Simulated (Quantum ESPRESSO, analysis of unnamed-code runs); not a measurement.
## V_O in MgO (Fm-3m): configuration coordinates (+2/+1) (Quantum ESPRESSO)

How strongly does a change of charge (+2/+1) at V_O couple to the lattice of MgO (Fm-3m)? Model: a cell of 54 host atoms with 1 O taken out.

Main program and level: Quantum ESPRESSO 7.5; Quantum ESPRESSO plane-wave DFT, PBE, GBRV 1.5 PBE potentials; two charge states of a defect supercell and the line between their minima.

## 1. Set-up

The cell holds 53 atoms: 27 Mg and 26 O. Its edges and angles: a = 9.026 Å, b = 9.026 Å, c = 9.026 Å, α = 60.0°, β = 60.0°, γ = 60.0°. It derives from MgO. Nearest the centre at fractional (0.500, 0.500, 0.500): Mg34 at 2.10 Å, Mg44 at 2.12 Å, Mg46 at 2.13 Å, Mg32 at 2.13 Å, Mg50 at 2.13 Å, Mg28 at 2.13 Å, O33 at 2.98 Å, O16 at 2.98 Å. The cell carries charge +2.

The host's cell was relaxed beforehand at this level; the supercell's shortest repeat is 9.0 Å, and it is sampled at the zone centre.

## 2. Relaxation at charge +2

Each charge is relaxed from slightly displaced atoms, without symmetry and at a held total moment; a net charge is offset by a uniform background.

The input, pw.in:

```
&CONTROL
  calculation = 'relax'
  prefix = 'pwscf'
  outdir = './tmp'
  pseudo_dir = './pseudo'
  tprnfor = .true.
  disk_io = 'low'
  nstep = 90
  forc_conv_thr = 0.00047
  etot_conv_thr = 0.0001
/
&SYSTEM
  ibrav = 0
  nat = 53
  ntyp = 2
  ecutwfc = 45
  ecutrho = 360
  nbnd = 220
  occupations = 'smearing'
  smearing = 'fd'
  degauss = 0.00073499
  tot_charge = 2
  nosym = .true.
/
&ELECTRONS
  conv_thr = 5d-08
  electron_maxstep = 100
  mixing_beta = 0.5
/
&IONS
  ion_dynamics = 'bfgs'
/
ATOMIC_SPECIES
Mg    24.3050 mg_pbe_v1.4.uspp.F.UPF
O     15.9990 o_pbe_v1.2.uspp.F.UPF
CELL_PARAMETERS angstrom
   0.0000000000    6.3822153813    6.3822153813
   6.3822153813    0.0000000000    6.3822153813
   6.3822153813    6.3822153813    0.0000000000
ATOMIC_POSITIONS crystal
Mg     0.0000274719   -0.0006717729    0.0006746641
O      0.1660136111    0.1649890741    0.1662511181
Mg     0.0009258522   -0.0020826759    0.3355573636
O      0.1683908375    0.1657812806    0.4994270957
Mg    -0.0012516823    0.0011829323    0.6657314875
O      0.1637321839    0.1685256238    0.8331085341
Mg    -0.0014454817    0.3304502200   -0.0015852945
O      0.1657722778    0.5015319364    0.1645822001
Mg    -0.0033614210    0.3307796617    0.3362554141
O      0.1673758651    0.4995571096    0.4991768107
Mg     0.0000867999    0.3309467386    0.6654570123
O      0.1679149023    0.4968538309    0.8345785076
Mg     0.0003916874    0.6649033542    0.0016868773
O      0.1670026956    0.8331472095    0.1665902595
Mg     0.0031258967    0.6667343869    0.3303863876
O      0.1696349323    0.8306455832    0.4990515253
Mg     0.0040003507    0.6644578405    0.6673678571
O      0.1688412580    0.8325141246    0.8313338761
Mg     0.3342795272   -0.0011025283    0.0006588372
O      0.5001123585    0.1649663120    0.1699352406
Mg     0.3326997237    0.0009327262    0.3328780400
O      0.5004838018    0.1657217492    0.4981546766
Mg     0.3320676251   -0.0018449541    0.6706239685
O      0.4993526456    0.1626312745    0.8355010926
Mg     0.3352404665    0.3343805387   -0.0021357847
O      0.4983722033    0.5007615397    0.1675254199
Mg     0.3349147198    0.3307459680    0.3353326692
Mg     0.3339626199    0.3324202022    0.6668660635
O      0.4989091119    0.5010638094    0.8318058505
Mg     0.3359924384    0.6655425031    0.0000816230
O      0.5004144193    0.8321201251    0.1678231306
Mg     0.3327761480    0.6685949645    0.3338778282
O      0.4999405017    0.8294250775    0.5008742939
Mg     0.3343097863    0.6635751308    0.6649746074
O      0.5014677278    0.8299108223    0.8371414146
Mg     0.6682206265   -0.0003952400   -0.0010712028
O      0.8341241309    0.1675268545    0.1653918750
Mg     0.6647479386    0.0017326297    0.3328226327
O      0.8323580462    0.1682526488    0.4984969519
Mg     0.6690437046   -0.0019240309    0.6665742587
O      0.8323944611    0.1673267725    0.8328831228
Mg     0.6681111243    0.3327416512   -0.0041035832
O      0.8347776740    0.4944518418    0.1672120940
Mg     0.6656992387    0.3361316093    0.3323136056
O      0.8328413756    0.5034278084    0.4968799637
Mg     0.6645732380    0.3347829817    0.6686054353
O      0.8336662523    0.5022490687    0.8307085323
Mg     0.6663122503    0.6651566135    0.0002341045
O      0.8340447837    0.8355763492    0.1629522031
Mg     0.6679984931    0.6653661567    0.3342716942
O      0.8331071038    0.8322428625    0.4994584274
Mg     0.6658638722    0.6667645608    0.6665874786
O      0.8359489450    0.8346052218    0.8288214069
K_POINTS gamma
```

Started as:

```bash
> OMP_NUM_THREADS=1 mpirun -n 4 pw.x -in pw.in > pw.out
```

The log of the run:

```text
[shortened: banners, details of potentials and solvers, and blank lines are left out]
     gamma-point specific algorithms are used
     one sub-group per band group will be used
     scalapack distributed-memory algorithm (size of sub-group:  2*  2 procs)
     bravais-lattice index     =            0
     lattice parameter (alat)  =      17.0563  a.u.
     unit-cell volume          =    3508.6574 (a.u.)^3
     number of atoms/cell      =           53
     number of atomic types    =            2
     number of electrons       =       424.00
     number of Kohn-Sham states=          220
     kinetic-energy cutoff     =      45.0000  Ry
     charge density cutoff     =     360.0000  Ry
     scf convergence threshold =      5.0E-08
     mixing beta               =       0.5000
     number of iterations used =            8  plain     mixing
     energy convergence thresh.=      1.0E-04
     force convergence thresh. =      4.7E-04
     Exchange-correlation= SLA  PW   PBE  PBE
                           (   1   4   3   4   0   0   0)
     nstep                     =           90
     crystal axes: (cart. coord. in units of alat)
               a(1) = (   0.000000   0.707107   0.707107 )
               a(2) = (   0.707107   0.000000   0.707107 )
               a(3) = (   0.707107   0.707107   0.000000 )
     PseudoPot. # 1 for Mg read from file:
     mg_pbe_v1.4.uspp.F.UPF
     Pseudo is Ultrasoft, Zval = 10.0
[...]
PseudoPot. # 2 for O  read from file:
     o_pbe_v1.2.uspp.F.UPF
     Pseudo is Ultrasoft + core correction, Zval =  6.0
[...]
atomic species   valence    mass     pseudopotential
     Mg               10.00    24.30500     Mg( 1.00)
     O                 6.00    15.99900     O ( 1.00)
     No symmetry found
     site n.     atom                  positions (alat units)
         1        Mg     tau(   1) = (   0.0000020   0.0004965  -0.0004556  )
         2        O      tau(   2) = (   0.2342222   0.2349466   0.2340542  )
         3        Mg     tau(   3) = (   0.2358022   0.2379296  -0.0008180  )
         4        O      tau(   4) = (   0.4703734   0.4722186   0.2362954  )
[...]
number of k points=     1  Fermi-Dirac smearing, width (Ry)=  0.0007
                       cart. coord. in units 2pi/alat
        k(    1) = (   0.0000000   0.0000000   0.0000000), wk =   2.0000000
     Dense  grid:   202531 G-vectors     FFT dimensions: ( 108, 108, 108)
     Smooth grid:    71676 G-vectors     FFT dimensions: (  75,  75,  75)
     Check: negative core charge=   -0.000002
     starting charge     417.8938, renormalised to     424.0000
     Self-consistent Calculation
     iteration #  1     ecut=    45.00 Ry     beta= 0.50
     total energy              =   -4227.38737948 Ry
     estimated scf accuracy    <      11.30388850 Ry
     iteration #  2     ecut=    45.00 Ry     beta= 0.50
     total energy              =   -4230.37107369 Ry
     estimated scf accuracy    <       3.99747608 Ry
     iteration #  3     ecut=    45.00 Ry     beta= 0.50
     total energy              =   -4231.00203929 Ry
     estimated scf accuracy    <       0.54788312 Ry
[...]
[... 78 further cycles ...]
[...]
estimated scf accuracy    <       0.00000008 Ry
     iteration #  4     ecut=    45.00 Ry     beta= 0.50
     total energy              =   -4231.21707165 Ry
     estimated scf accuracy    <       0.00000001 Ry
     iteration #  5     ecut=    45.00 Ry     beta= 0.50
     total energy              =   -4231.21707165 Ry
     estimated scf accuracy    <          1.6E-09 Ry
     iteration #  6     ecut=    45.00 Ry     beta= 0.50
     End of self-consistent calculation
          k = 0.0000 0.0000 0.0000 (  8967 PWs)   bands (ev):
   -65.2405 -65.2395 -65.2391 -65.2387 -65.2381 -65.2375 -65.0418 -65.0402
   -65.0395 -65.0394 -65.0390 -65.0387 -65.0384 -65.0379 -65.0373 -65.0366
   -65.0366 -65.0359 -64.8417 -64.8416 -64.8395 -64.8393 -64.8391 -64.8391
   -64.8390 -64.8386 -64.6178 -32.0939 -32.0888 -32.0882 -32.0879 -32.0854
[...]
the Fermi energy is     8.6127 ev
!    total energy              =   -4231.21707166 Ry
     estimated scf accuracy    <          1.2E-10 Ry
     smearing contrib. (-TS)   =       0.00000000 Ry
     internal energy E=F+TS    =   -4231.21707166 Ry
     The total energy is F=E-TS. E is the sum of the following terms:
     one-electron contribution =   -2461.94155423 Ry
     hartree contribution      =    1348.16700401 Ry
     xc contribution           =    -651.71163999 Ry
     ewald contribution        =   -2465.73088145 Ry
     convergence has been achieved in   6 iterations
     Forces acting on atoms (cartesian axes, Ry/au):
     atom    1 type  1   force =    -0.00006261    0.00005646   -0.00006445
     atom    2 type  2   force =    -0.00008304    0.00014971    0.00016837
     atom    3 type  1   force =     0.00017864    0.00028301   -0.00004903
     atom    4 type  2   force =    -0.00013050   -0.00011658    0.00013181
[...]
Total force =     0.002143     Total SCF correction =     0.000021
     Energy error            =      1.3E-05 Ry
     Gradient error          =      5.1E-04 Ry/Bohr
     number of scf cycles    =  12
     number of bfgs steps    =  11
     energy             old  =   -4231.2170589304 Ry
     energy             new  =   -4231.2170716551 Ry
     CASE: energy            _new < energy            _old
     new trust radius        =       0.0018563140 bohr
     new conv_thr            =       0.0000000005 Ry
ATOMIC_POSITIONS (crystal)
Mg               0.0003053777       -0.0005954517       -0.0002989472
O                0.1664563803        0.1656372904        0.1661126763
Mg               0.0002483724       -0.0005286813        0.3320147190
O                0.1664791342        0.1656386854        0.5010063410
[...]
Check: negative core charge=   -0.000002
     Self-consistent Calculation
     iteration #  1     ecut=    45.00 Ry     beta= 0.50
     total energy              =   -4231.21707708 Ry
     estimated scf accuracy    <       0.00000296 Ry
     iteration #  2     ecut=    45.00 Ry     beta= 0.50
     total energy              =   -4231.21707754 Ry
     estimated scf accuracy    <       0.00000025 Ry
     iteration #  3     ecut=    45.00 Ry     beta= 0.50
     total energy              =   -4231.21707758 Ry
     estimated scf accuracy    <       0.00000004 Ry
     iteration #  4     ecut=    45.00 Ry     beta= 0.50
     total energy              =   -4231.21707758 Ry
     estimated scf accuracy    <          6.0E-09 Ry
     iteration #  5     ecut=    45.00 Ry     beta= 0.50
     total energy              =   -4231.21707758 Ry
     estimated scf accuracy    <          7.5E-10 Ry
     iteration #  6     ecut=    45.00 Ry     beta= 0.50
     End of self-consistent calculation
          k = 0.0000 0.0000 0.0000 (  8967 PWs)   bands (ev):
   -65.2392 -65.2385 -65.2384 -65.2380 -65.2373 -65.2370 -65.0418 -65.0398
   -65.0395 -65.0394 -65.0392 -65.0391 -65.0388 -65.0380 -65.0376 -65.0369
   -65.0368 -65.0364 -64.8428 -64.8427 -64.8404 -64.8404 -64.8402 -64.8402
   -64.8401 -64.8401 -64.6125 -32.0930 -32.0876 -32.0875 -32.0872 -32.0845
[...]
the Fermi energy is     8.6112 ev
!    total energy              =   -4231.21707758 Ry
     estimated scf accuracy    <          9.0E-11 Ry
     smearing contrib. (-TS)   =       0.00000000 Ry
     internal energy E=F+TS    =   -4231.21707758 Ry
     The total energy is F=E-TS. E is the sum of the following terms:
     one-electron contribution =   -2461.84438131 Ry
     hartree contribution      =    1348.11868101 Ry
     xc contribution           =    -651.71121468 Ry
     ewald contribution        =   -2465.78016260 Ry
     convergence has been achieved in   6 iterations
     Forces acting on atoms (cartesian axes, Ry/au):
     atom    1 type  1   force =    -0.00002481    0.00004275   -0.00006705
     atom    2 type  2   force =    -0.00000632    0.00016379    0.00020753
     atom    3 type  1   force =     0.00001618    0.00017817   -0.00007730
     atom    4 type  2   force =    -0.00019186   -0.00013841    0.00018371
[...]
Total force =     0.001472     Total SCF correction =     0.000019
     Energy error            =      5.9E-06 Ry
     Gradient error          =      3.3E-04 Ry/Bohr
     bfgs converged in  13 scf cycles and  12 bfgs steps
     (criteria: energy <  1.0E-04 Ry, force <  4.7E-04 Ry/Bohr)
     End of BFGS Geometry Optimization
     Final energy             =   -4231.2170775827 Ry
Begin final coordinates
ATOMIC_POSITIONS (crystal)
Mg               0.0003053777       -0.0005954517       -0.0002989472
O                0.1664563803        0.1656372904        0.1661126763
Mg               0.0002483724       -0.0005286813        0.3320147190
O                0.1664791342        0.1656386854        0.5010063410
[...]
End final coordinates
   JOB DONE.
```

It took 4.9 min on 4 MPI ranks of Arm Neoverse V1, shared host; peak memory 1.3 GiB; 20 min of CPU time.

Relaxation path:

| step | energy less that of the first step (eV) |
| --- | --- |
| 0 | 0.0000 |
| 1 | -1.2736 |
| 2 | -2.1184 |
| 3 | -2.4275 |
| 4 | -2.4792 |
| 5 | -2.5067 |
| 6 | -2.5099 |
| 7 | -2.5113 |
| 8 | -2.5123 |
| 9 | -2.5127 |
| 10 | -2.5130 |
| 11 | -2.5132 |
| 12 | -2.5132 |

The atoms that moved most (Å):

| atom | dx | dy | dz | length |
| --- | --- | --- | --- | --- |
| Mg34 | 0.216 | 0.006 | 0.011 | 0.216 |
| Mg44 | -0.208 | 0.012 | -0.014 | 0.209 |
| Mg46 | -0.028 | 0.192 | 0.002 | 0.194 |
| Mg28 | -0.001 | -0.004 | -0.192 | 0.192 |
| Mg32 | -0.021 | -0.190 | -0.011 | 0.192 |
| Mg50 | -0.004 | -0.014 | 0.190 | 0.190 |
| O24 | 0.006 | -0.052 | 0.070 | 0.088 |
| O43 | 0.069 | -0.013 | -0.018 | 0.073 |

Levels next to the filling edge at the end (bands from 1, the run's own zero):

| spin | band | energy (eV) | filled by count |
| --- | --- | --- | --- |
| both | 208 | 7.039 | yes |
| both | 209 | 7.040 | yes |
| both | 210 | 7.377 | yes |
| both | 211 | 7.378 | yes |
| both | 212 | 7.378 | yes |
| both | 213 | 9.649 | no |
| both | 214 | 12.510 | no |
| both | 215 | 14.337 | no |
| both | 216 | 14.337 | no |
| both | 217 | 14.339 | no |

First to last step the energy falls by 2.513 eV; the largest move, 0.22 Å, is that of Mg34.

## 3. Relaxation at charge +1

The state with one electron more starts from the ideal cell with other random displacements.

The input, pw.in:

```
&CONTROL
  calculation = 'relax'
  prefix = 'pwscf'
  outdir = './tmp'
  pseudo_dir = './pseudo'
  tprnfor = .true.
  disk_io = 'low'
  nstep = 90
  forc_conv_thr = 0.00047
  etot_conv_thr = 0.0001
/
&SYSTEM
  ibrav = 0
  nat = 53
  ntyp = 2
  ecutwfc = 45
  ecutrho = 360
  nbnd = 221
  occupations = 'smearing'
  smearing = 'fd'
  degauss = 0.00073499
  nspin = 2
  starting_magnetization(1) = 0.05
  starting_magnetization(2) = 0.0833
  tot_magnetization = 1
  tot_charge = 1
  nosym = .true.
/
&ELECTRONS
  conv_thr = 5d-08
  electron_maxstep = 100
  mixing_beta = 0.3
/
&IONS
  ion_dynamics = 'bfgs'
/
ATOMIC_SPECIES
Mg    24.3050 mg_pbe_v1.4.uspp.F.UPF
O     15.9990 o_pbe_v1.2.uspp.F.UPF
CELL_PARAMETERS angstrom
   0.0000000000    6.3822153813    6.3822153813
   6.3822153813    0.0000000000    6.3822153813
   6.3822153813    6.3822153813    0.0000000000
ATOMIC_POSITIONS crystal
Mg    -0.0000535091    0.0008463208   -0.0024239075
O      0.1630591987    0.1697840497    0.1668567689
[... 25 atom lines left out ...]
Mg     0.3346505633    0.3318222560    0.6670961592
[... 3 atom lines left out ...]
Mg     0.3304436796    0.6668005084    0.3363337321
[... 1 atom line left out ...]
Mg     0.3332592281    0.6668310233    0.6666151217
[... 9 atom lines left out ...]
Mg     0.6647265832    0.3310035319    0.3343581461
[... 1 atom line left out ...]
Mg     0.6662632868    0.3342431727    0.6673289266
[... 3 atom lines left out ...]
Mg     0.6657438070    0.6667759017    0.3344149558
[... 2 atom lines left out ...]
O      0.8310559067    0.8350575076    0.8318667366
K_POINTS gamma
```

The log of the run:

```text
[shortened: banners, details of potentials and solvers, and blank lines are left out]
[banner, memory and clock lines left out]
     gamma-point specific algorithms are used
     one sub-group per band group will be used
     bravais-lattice index     =            0
     lattice parameter (alat)  =      17.0563  a.u.
     unit-cell volume          =    3508.6574 (a.u.)^3
     number of atoms/cell      =           53
     number of atomic types    =            2
     number of electrons       =       425.00 (up: 213.00, down: 212.00)
     number of Kohn-Sham states=          221
     kinetic-energy cutoff     =      45.0000  Ry
     charge density cutoff     =     360.0000  Ry
     scf convergence threshold =      5.0E-08
     mixing beta               =       0.3000
     number of iterations used =            8  plain     mixing
     energy convergence thresh.=      1.0E-04
     force convergence thresh. =      4.7E-04
     Exchange-correlation= SLA  PW   PBE  PBE
                           (   1   4   3   4   0   0   0)
     nstep                     =           90
     crystal axes: (cart. coord. in units of alat)
               a(1) = (   0.000000   0.707107   0.707107 )
               a(2) = (   0.707107   0.000000   0.707107 )
               a(3) = (   0.707107   0.707107   0.000000 )
     PseudoPot. # 1 for Mg read from file:
     mg_pbe_v1.4.uspp.F.UPF
     Pseudo is Ultrasoft, Zval = 10.0
[...]
PseudoPot. # 2 for O  read from file:
     o_pbe_v1.2.uspp.F.UPF
     Pseudo is Ultrasoft + core correction, Zval =  6.0
[...]
atomic species   valence    mass     pseudopotential
[...]
number of bfgs steps    =   9
     energy             old  =   -4230.5512672287 Ry
     energy             new  =   -4230.5512971871 Ry
     CASE: energy            _new < energy            _old
     new trust radius        =       0.0031125395 bohr
[...]
ATOMIC_POSITIONS (crystal)
Mg              -0.0002463431        0.0002748799       -0.0003931522
[...]
Self-consistent Calculation
     iteration #  1     ecut=    45.00 Ry     beta= 0.30
     total energy              =   -4230.55131345 Ry
     estimated scf accuracy    <       0.00000722 Ry
     total magnetization       =     1.00 Bohr mag/cell
[...]
iteration #  6     ecut=    45.00 Ry     beta= 0.30
[...]
k = 0.0000 0.0000 0.0000 (  8967 PWs)   bands (ev):
   -65.2400 -65.2392 -65.2379 -65.2375 -65.2368 -65.2364 -65.0752 -65.0732
[...]
k = 0.0000 0.0000 0.0000 (  8967 PWs)   bands (ev):
   -65.2296 -65.2287 -65.2274 -65.2271 -65.2264 -65.2260 -65.0739 -65.0719
[...]
the spin up/dw Fermi energies are     9.9259    9.9259 ev
!    total energy              =   -4230.55131343 Ry
     estimated scf accuracy    <          1.5E-10 Ry
[...]
total magnetization       =     1.00 Bohr mag/cell
     absolute magnetization    =     1.05 Bohr mag/cell
     convergence has been achieved in   6 iterations
     Forces acting on atoms (cartesian axes, Ry/au):
     atom    1 type  1   force =     0.00003974   -0.00002059    0.00015050
[...]
Total force =     0.002591     Total SCF correction =     0.000050
[...]
bfgs converged in  11 scf cycles and  10 bfgs steps
[...]
End of BFGS Geometry Optimization
     Final energy             =   -4230.5513134301 Ry
[...]
ATOMIC_POSITIONS (crystal)
Mg              -0.0002463431        0.0002748799       -0.0003931522
```

It took 7.7 min on 4 MPI ranks; peak memory 1.5 GiB; 31 min of CPU time.

Step by step:

| step | energy less that of the first step (eV) |
| --- | --- |
| 0 | 0.0000 |
| 1 | -0.5100 |
| 2 | -0.7723 |
| 3 | -0.8324 |
| 4 | -0.8473 |
| 5 | -0.8548 |
| 6 | -0.8564 |
| 7 | -0.8578 |
| 8 | -0.8584 |
| 9 | -0.8588 |
| 10 | -0.8590 |

The atoms that moved most (Å):

| atom | dx | dy | dz | length |
| --- | --- | --- | --- | --- |
| Mg32 | -0.020 | -0.112 | 0.018 | 0.115 |
| Mg50 | -0.008 | -0.005 | 0.115 | 0.115 |
| Mg28 | 0.005 | -0.015 | -0.107 | 0.108 |
| Mg34 | 0.107 | -0.001 | -0.001 | 0.107 |
| Mg44 | -0.100 | 0.001 | 0.029 | 0.104 |
| Mg46 | -0.010 | 0.102 | -0.002 | 0.102 |
| O31 | 0.029 | 0.064 | -0.011 | 0.071 |
| O45 | -0.023 | -0.036 | -0.031 | 0.052 |

(Part 1 of 2 ends here.)

[Logs are printed without paths, hosts, clocks, repeated set-up lines and the standing remarks that a program may print on its own settings, such as how far it seeks lower states.]

[Hosts, paths, dates, database ids (printed as entryN), source tags and the programs' standing remarks are cut or masked in the printed files.]
